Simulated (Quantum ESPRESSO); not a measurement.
## SrFe2As2: energy over the lowest, antiferro +- against volume, fitted and tested on a withheld row

System: SrFe2As2, 1 Sr, 2 Fe and 2 As in the cell, space group Fmmm. From the study “SrFe2As2: orders under volume”.

Method: PBE; plane waves with GBRV 1.5 PBE potentials (Quantum ESPRESSO 7.5). Settings shared by all rows: cutoff 544.23 eV, 8×8×8 k-mesh, fermi-dirac occupations, smearing width 0.05 eV.

The table, with one value held back:

```csv
volume (factor),"energy over the lowest, antiferro +- (meV an atom)"
0.92,29.90
0.96,?
1,0.00
1.04,5.60
1.08,21.76
```

Q: Fit the rows given and predict the energy over the lowest, antiferro +- at volume = 0.96 factor.

**Law.** Energy against volume follows the Birch–Murnaghan form, which is a polynomial in the Eulerian strain: second order (which fixes B′ at 4), a parabola in t = (V/1)^(−2/3) − 1. In symbols, E = c0 + c1 t + c2 t², with energy over the lowest, antiferro +- in meV an atom.

**Fit.** Least squares on 4 rows gives c0 = -0.01855, c1 = 12.1308 and c2 = 8945.1.

```csv
volume (factor),t,computed,fit,computed − fit
0.92,0.057162,29.90,29.903,-0.003
1,0,0.00,-0.019,0.019
1.04,-0.025808,5.60,5.626,-0.026
1.08,-0.050013,21.76,21.749,0.011
```

The slope vanishes at t = -6.78e-4, so the minimum lies at V = 1 × (1 + t)^(−3/2) = 1.001. That is the minimum of this magnetic state alone.

Shape and fractional positions are held, so this modulus can lie above that of a cell free to relax.

**Prediction.** At volume = 0.96 factor, t = 0.027588, so the law predicts 7.124 meV an atom. The computed value is 7.29 meV an atom, 0.166 above the prediction. The row lies between fitted rows, so this is an interpolation.

Measured cost of this study's runs, whether or not they are used above (Quantum ESPRESSO's pw.x, SCF, SrFe2As2, 5 atoms, k-mesh 8×8×8, cutoff 544.2 eV), all on 4 MPI ranks of Arm Neoverse V1, shared host:

| level | runs | wall time |
| --- | --- | --- |
| PBE, spin-polarised | 10 | 3.9 to 8.8 min each |
| PBE | 5 | 79 s to 1.7 min each |

[Logs and program files are shortened in this print: banners, set-up blocks, solver, clock and traceback lines can be left out without a mark of their own.]

[Logs are printed without paths, hosts, clocks, repeated set-up lines and the standing remarks that a program may print on its own settings, such as how far it seeks lower states.]

[Hosts, paths, dates, database ids (printed as entryN), source tags and the programs' standing remarks are cut or masked in the printed files.]

[Where a cell is said to come from a database of computed structures, the database is the Materials Project.]
